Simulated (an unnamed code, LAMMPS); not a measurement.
# Site preference of a vacancy of Ca in glassy CaAl2SiO6 (130 atoms)

Aim: make a vacancy of Ca at several sites of glassy CaAl2SiO6 (130 atoms), relax each, and compare their energies.

Main program and level: unnamed code; Kohn-Sham DFT, PBE, PAW (set soft_2), plane waves.

**1. The starting structure**

The cell holds 130 atoms: 26 Al, 13 Ca, 78 O and 13 Si. Cell: a = 11.756 Å, b = 11.756 Å, c = 11.756 Å, α = 90.0°, β = 90.0°, γ = 90.0°. 130 atoms (26 Al, 13 Ca, 78 O, 13 Si) placed at random at 2.9 g/cm³, melted at 4500 K for 20 ps at fixed volume with the Morse and Coulomb pair potential with partial charges (Pedone, Malavasi, Menziani, Cormack and Segre, J. Phys. Chem. B 110, 11780 (2006)). Quenched from 4500 K to 300 K at 10 K/ps and fixed volume, held 5 ps.

What the set-up can't give: The quench rate of 10 K/ps far exceeds what a furnace or splat quench reaches, so expect more defects and frozen-in strain than in a real sample. The starting topology of bonds comes from the classical model, and needn't be the one that DFT or experiment would give. Sampling is at Γ alone, for a cell whose shortest periodic width is 12 Å.

**2. Single point at the start**

A single point comes first, to see the forces before anything moves.

File input.yaml:

```yaml
crystal:
  lattice:
    - [11.7561, 0.0, 0.0]
    - [0.0, 11.7561, 0.0]
    - [0.0, 0.0, 11.7561]
  atoms:
    - { symbol: Al, position: [0.23093, 0.36923, 0.4575] }
    - { symbol: Al, position: [0.30399, 0.26528, 0.02212] }
    - { symbol: Al, position: [0.30872, 0.9834, 0.04934] }
    - { symbol: Al, position: [0.10475, 0.60583, 0.49508] }
    - { symbol: Al, position: [0.22768, 0.08362, 0.43381] }
    - { symbol: Al, position: [0.27843, 0.18349, 0.2481] }
    - { symbol: Al, position: [0.55475, 0.28589, 0.94307] }
    - { symbol: Al, position: [0.08782, 0.02825, 0.66899] }
    - { symbol: Al, position: [0.86694, 0.13193, 0.67791] }
    - { symbol: Al, position: [0.73262, 0.61437, 0.15614] }
    - { symbol: Al, position: [0.1283, 0.79244, 0.69987] }
    - { symbol: Al, position: [0.69072, 0.40768, 0.32577] }
    - { symbol: Al, position: [0.97482, 0.45846, 0.13877] }
    - { symbol: Al, position: [0.96399, 0.40483, 0.40423] }
    - { symbol: Al, position: [0.08993, 0.9282, 0.9123] }
    - { symbol: Al, position: [0.49919, 0.37943, 0.52224] }
    - { symbol: Al, position: [0.46993, 0.14971, 0.4312] }
    - { symbol: Al, position: [0.46573, 0.70895, 0.58644] }
    - { symbol: Al, position: [0.5169, 0.48401, 0.76822] }
    - { symbol: Al, position: [0.34836, 0.95369, 0.58116] }
    - { symbol: Al, position: [0.51915, 0.22917, 0.18556] }
    - { symbol: Al, position: [0.84019, 0.05053, 0.91926] }
    - { symbol: Al, position: [0.73343, 0.08596, 0.1507] }
    - { symbol: Al, position: [0.07993, 0.29675, 0.64949] }
    - { symbol: Al, position: [0.30652, 0.51968, 0.65077] }
    - { symbol: Al, position: [0.10284, 0.0083, 0.18326] }
    - { symbol: Ca, position: [0.93698, 0.58061, 0.76081] }
    - { symbol: Ca, position: [0.58874, 0.06424, 0.67219] }
    - { symbol: Ca, position: [0.99172, 0.96423, 0.41806] }
    - { symbol: Ca, position: [0.02786, 0.68497, 0.2477] }
    - { symbol: Ca, position: [0.57306, 0.99807, 0.96354] }
    - { symbol: Ca, position: [0.82767, 0.85474, 0.6397] }
    [... 92 atom lines left out ...]
    - { symbol: Si, position: [0.63791, 0.9454, 0.3538] }
    - { symbol: Si, position: [0.76221, 0.38187, 0.6995] }
    - { symbol: Si, position: [0.21984, 0.44427, 0.20798] }
    - { symbol: Si, position: [0.96119, 0.20399, 0.23365] }
    - { symbol: Si, position: [0.45927, 0.81602, 0.19394] }
    - { symbol: Si, position: [0.29332, 0.75456, 0.39328] }
kpoints:
  mp_grid: { grid: [1, 1, 1] }
hamiltonian:
  xc: pbe
scf:
  occupations: { method: fermi_dirac, width: 0.05 }
output:
  forces: true
```

Run with:

```sh
$ dft run input.yaml --threads 8 --pin off --max-ram 15872MiB --backend cpu --events-out ev --progress --plain --runs-dir out
```

Numbers of over 12 decimals in the logs are rounded to 6 here.

The program printed:

```text
[...]
Pseudopotentials: kind: paw
Pseudopotential: Al, paw, valence charge 3, recommended cutoff 420 eV (normal), Al.paw
Pseudopotential: Ca, paw, valence charge 10, recommended cutoff 420 eV (normal), Ca.paw
Pseudopotential: O, paw, valence charge 6, recommended cutoff 420 eV (normal), O.paw
Pseudopotential: Si, paw, valence charge 4, recommended cutoff 420 eV (normal), Si.paw
[... 5 lines on functional and potentials left out ...]
Crystal: 130 atoms, lattice volume = 1624.762 Å³
Basis set: ecut = 420 eV, 31559 PW (Γ), exchange–correlation on 160×160×160 points (8 copies of the dense FFT grid, shifted against one another)
Bands: 494, of which v1, the nominal top of the filled ones, is band 364 counted from 1 (363 counted from 0)
Symmetry: 1 space group operations
Space group: P1 (ITA 1), of the structure as read, at distance tolerance 1.2e-4 Å
k-points: 1
[... 9 lines on functional and potentials left out ...]
Initial density: superposition of atomic densities (neutral atoms: chi_scale 0, normalization atom), corrected by the library's trained network
Initial wavefunctions: pseudopotential atomic-orbital guess
[...]
SCF iter   1: F=—  HF=-90289.048269 eV  |F-HF|=—  |Δ(HF+E_count)|=         —  Δρ=2.17e-3  dr2=1.24e-1  ethr=1.77e-3  ⟨swp⟩=7.0  Hψ=2379  notcnv=0  defer=99
preconditioner: auto → Resta (q_TF=auto, 2.387 Å⁻¹)  ε∞=3.5  [insulator: Δε(μ)=3.462 eV  Ē_g=15.361 eV  σ=0.050 eV  W_gap=1.00  n_scr=364 (ndim 8)  ℏωp=24.4 eV  f_vac=0.055  D(μ)=0.00/eV (n_scr^D=0)  ε∞_Penn≈3.5]
SCF iter   2: F=—  HF=-90289.041183 eV  |F-HF|=—  |Δ(HF+E_count)|=   7.09e-3  Δρ=1.20e-3  dr2=3.08e-2  ethr=1.71e-5  ⟨swp⟩=2.0  Hψ=908  notcnv=0  defer=109
SCF iter   3: F=—  HF=-90289.042596 eV  |F-HF|=—  |Δ(HF+E_count)|=   1.41e-3  Δρ=5.54e-4  dr2=8.81e-3  ethr=4.23e-6  ⟨swp⟩=2.0  Hψ=621  notcnv=0  defer=37
automatic band count: iteration 3 solves 422 bands in place of 494: the levels show a gap, and the empty bands left out lie too high to hold charge; the band table lists the bands solved (type scf.n_extra_bands for more)
SCF iter   4: F=—  HF=-90289.042088 eV  |F-HF|=—  |Δ(HF+E_count)|=   5.08e-4  Δρ=1.93e-4  dr2=7.29e-4  ethr=1.21e-6  ⟨swp⟩=2.0  Hψ=615  notcnv=0  defer=37
SCF iter   5: F=—  HF=-90289.042101 eV  |F-HF|=—  |Δ(HF+E_count)|=   1.32e-5  Δρ=1.10e-4  dr2=1.92e-4  ethr=1.00e-7  ⟨swp⟩=2.0  Hψ=637  notcnv=0  defer=37
SCF iter   6: F=—  HF=-90289.042121 eV  |F-HF|=—  |Δ(HF+E_count)|=   2.01e-5  Δρ=4.82e-5  dr2=3.47e-5  ethr=2.63e-8  ⟨swp⟩=2.0  Hψ=663  notcnv=0  defer=37
SCF iter   7: F=—  HF=-90289.041692 eV  |F-HF|=—  |Δ(HF+E_count)|=   4.29e-4  Δρ=1.55e-5  dr2=3.91e-6  ethr=4.77e-9  ⟨swp⟩=2.0  Hψ=786  notcnv=0  defer=49
SCF iter   8: F=—  HF=-90289.041695 eV  |F-HF|=—  |Δ(HF+E_count)|=   2.44e-6  Δρ=1.01e-5  dr2=1.48e-6  ethr=5.37e-10  ⟨swp⟩=2.0  Hψ=674  notcnv=0  defer=49
SCF iter   9: F=-90289.041695 eV  HF=-90289.041695 eV  |F-HF|=4.17e-8  |Δ(HF+E_count)|=   2.42e-7  Δρ=2.39e-6  dr2=9.43e-8  ethr=1.37e-11  ⟨swp⟩=3.0  Hψ=1459  notcnv=0
SCF 1 converged in 9 iterations: F = -90289.041695 eV  dr2 = 9.43e-8
[...]
SCF converged after 9 iterations
Free energy (F): -90289.041695 eV
Harris-Foulkes:  -90289.041695 eV  (|F-HF|=4.17e-8)
Internal energy: -90289.041695 eV  (E = F + TS)
E sigma→0 (E₀):  -90289.041695 eV
Fermi energy:    6.930249 eV
--- Per-component energies (eV) ---
[...]
Σ components = -90289.041695   (vs F -90289.041695, Δ=0.00e0)
--- Forces (eV/Å), atoms counted from 1 ---
  atom   1  Al     1.18916857    -0.41897082     0.98053454
  atom   2  Al     1.26357626    -0.29611407    -0.11141510
  atom   3  Al    -1.97773928     1.24152899    -0.78958230
  atom   4  Al    -1.08906100    -0.78867643     0.22485107
[...]
atom 130  Si     2.50413203    -1.59397995     0.73036322
  max |Σ_I F_I| component: 1.71e-4 eV/Å
```

It took 12 s on 8 threads of Arm Neoverse V1, shared host; peak memory 2.4 GiB.

The r.m.s. force at the start is 1.3 eV/Å.

**3. Relaxation**

The atoms are relaxed in the fixed cell, aiming at the force tolerance of the input.

File input.yaml:

```yaml
crystal:
  lattice:
    - [11.7561, 0.0, 0.0]
    - [0.0, 11.7561, 0.0]
    - [0.0, 0.0, 11.7561]
  atoms:
    [... the 130 atom lines of step 2 ...]
kpoints:
  mp_grid: { grid: [1, 1, 1] }
hamiltonian:
  xc: pbe
scf:
  occupations: { method: fermi_dirac, width: 0.05 }
output:
  forces: true
relax:
  f_tol: 0.05
  max_steps: 120
```

The program printed:

```text
[...]
Crystal: 130 atoms, lattice volume = 1624.762 Å³
Basis set: ecut = 420 eV, 31559 PW (Γ), exchange–correlation on 160×160×160 points (8 copies of the dense FFT grid, shifted against one another)
Bands: 494, of which v1, the nominal top of the filled ones, is band 364 counted from 1 (363 counted from 0)
Symmetry: 1 space group operations
[...]
k-points: 1
[...]
SCF iter   1: F=—  HF=-90289.048270 eV  |F-HF|=—  |Δ(HF+E_count)|=         —  Δρ=2.17e-3  dr2=1.24e-1  ethr=1.77e-3  ⟨swp⟩=7.0  Hψ=2379  notcnv=0  defer=99
[...]
SCF iter   5: F=—  HF=-90289.041666 eV  |F-HF|=—  |Δ(HF+E_count)|=   2.14e-5  Δρ=1.10e-4  dr2=1.90e-4  ethr=9.97e-8  ⟨swp⟩=2.0  Hψ=758  notcnv=0  defer=121
SCF iter   6: F=-90289.041678 eV  HF=-90289.041688 eV  |F-HF|=1.03e-5  |Δ(HF+E_count)|=   2.27e-5  Δρ=4.77e-5  dr2=3.42e-5  ethr=8.59e-9  ⟨swp⟩=2.0  Hψ=1512  notcnv=0
SCF 1 converged in 6 iterations: F = -90289.041678 eV  dr2 = 3.42e-5
[...]
relax step   1: F+E_penalty+E_count = -90289.04167816 eV  Δ(F+E_penalty+E_count) = +0.000e0 eV  max|allowed force component| = 3.957e0 eV/Å  Δτ_max = 0.0000 Å  (6 SCF iters, dr2 threshold 6.25e-5 eV, accepted)
[...]
relax step   2: F+E_penalty+E_count = -90295.44756614 eV  Δ(F+E_penalty+E_count) = -6.406e0 eV  max|allowed force component| = 2.377e0 eV/Å  Δτ_max = 0.1990 Å  (7 SCF iters, dr2 threshold 1.00e-4 eV, accepted)
[...]
relax step   3: F+E_penalty+E_count = -90298.77735608 eV  Δ(F+E_penalty+E_count) = -3.330e0 eV  max|allowed force component| = 1.046e0 eV/Å  Δτ_max = 0.1928 Å  (7 SCF iters, dr2 threshold 1.00e-4 eV, accepted)
relax step   4: F+E_penalty+E_count = -90299.70194212 eV  Δ(F+E_penalty+E_count) = -9.246e-1 eV  max|allowed force component| = 4.865e-1 eV/Å  Δτ_max = 0.2000 Å  (7 SCF iters, dr2 threshold 1.00e-4 eV, accepted)
relax step   5: F+E_penalty+E_count = -90299.90607586 eV  Δ(F+E_penalty+E_count) = -2.041e-1 eV  max|allowed force component| = 3.128e-1 eV/Å  Δτ_max = 0.2000 Å  (7 SCF iters, dr2 threshold 4.59e-5 eV, accepted)
relax step   6: F+E_penalty+E_count = -90299.97343650 eV  Δ(F+E_penalty+E_count) = -6.736e-2 eV  max|allowed force component| = 2.864e-1 eV/Å  Δτ_max = 0.2000 Å  (7 SCF iters, dr2 threshold 2.12e-5 eV, accepted)
relax step   7: F+E_penalty+E_count = -90300.05371317 eV  Δ(F+E_penalty+E_count) = -8.028e-2 eV  max|allowed force component| = 1.199e-1 eV/Å  Δτ_max = 0.1048 Å  (7 SCF iters, dr2 threshold 3.39e-5 eV, accepted)
relax step   8: F+E_penalty+E_count = -90300.10855852 eV  Δ(F+E_penalty+E_count) = -5.485e-2 eV  max|allowed force component| = 1.625e-1 eV/Å  Δτ_max = 0.2000 Å  (8 SCF iters, dr2 threshold 2.52e-6 eV, accepted)
relax step   9: F+E_penalty+E_count = -90300.12036193 eV  Δ(F+E_penalty+E_count) = -1.180e-2 eV  max|allowed force component| = 1.261e-1 eV/Å  Δτ_max = 0.0533 Å  (7 SCF iters, dr2 threshold 4.63e-6 eV, accepted)
relax step  10: F+E_penalty+E_count = -90300.09704362 eV  Δ(F+E_penalty+E_count) = +2.332e-2 eV  max|allowed force component| = 2.019e-1 eV/Å  Δτ_max = 0.2000 Å  (7 SCF iters, dr2 threshold 9.57e-6 eV, rejected (line search))
relax step  11: F+E_penalty+E_count = -90300.13606772 eV  Δ(F+E_penalty+E_count) = -1.571e-2 eV  max|allowed force component| = 1.121e-1 eV/Å  Δτ_max = 0.0677 Å  (9 SCF iters, accepted)
relax step  12: F+E_penalty+E_count = -90300.13569105 eV  Δ(F+E_penalty+E_count) = +3.767e-4 eV  max|allowed force component| = 1.253e-1 eV/Å  Δτ_max = 0.0378 Å  (6 SCF iters, dr2 threshold 7.57e-6 eV, rejected (line search))
[...]
relax step  13: F+E_penalty+E_count = -90300.14066793 eV  Δ(F+E_penalty+E_count) = -4.600e-3 eV  max|allowed force component| = 3.181e-2 eV/Å  Δτ_max = 0.0189 Å  (7 SCF iters, accepted)
SCF converged after 7 iterations
Free energy (F): -90300.140668 eV
[...]
Internal energy: -90300.140668 eV  (E = F + TS)
E sigma→0 (E₀):  -90300.140668 eV
Fermi energy:    6.949830 eV
[...]
Σ components = -90300.140668   (vs F -90300.140668, Δ=0.00e0)
--- Forces (eV/Å), atoms counted from 1 ---
  atom   1  Al    -0.00056005    -0.00027526     0.00027235
  atom   2  Al    -0.00105383    -0.00171382    -0.01166483
  atom   3  Al    -0.00791736     0.00604629     0.00292385
  atom   4  Al    -0.00471666     0.00144427     0.00127766
[...]
atom 130  Si    -0.00855817     0.01108233     0.00285345
  max |Σ_I F_I| component: 1.02e-4 eV/Å
--- Relaxed structure (13 steps of the walk, 11 accepted, 0 SCFs on fresh bases) ---
  F+E_penalty+E_count = -90300.14066793 eV   max|allowed force component| = 3.181e-2 eV/Å
  atoms:
    - { symbol: Al, position: [0.244484, 0.361678, 0.461151] }
    - { symbol: Al, position: [0.312255, 0.266691, 0.029431] }
    - { symbol: Al, position: [0.314741, 0.982081, 0.060085] }
    - { symbol: Al, position: [0.106987, 0.598144, 0.495243] }
[...]
- { symbol: Si, position: [0.298242, 0.762125, 0.397188] }
```

It took 2.3 min on 8 threads; peak memory 2.4 GiB.

The relaxation converged after 13 steps, 11.1 eV below its start, with a largest force component of 0.032 eV/Å.

[end of part 1 of 3]

[Logs are printed without paths, hosts, clocks, repeated set-up lines and the standing remarks that a program may print on its own settings, such as how far it seeks lower states.]

[Hosts, paths, dates, database ids (printed as entryN), source tags and the programs' standing remarks are cut or masked in the printed files.]
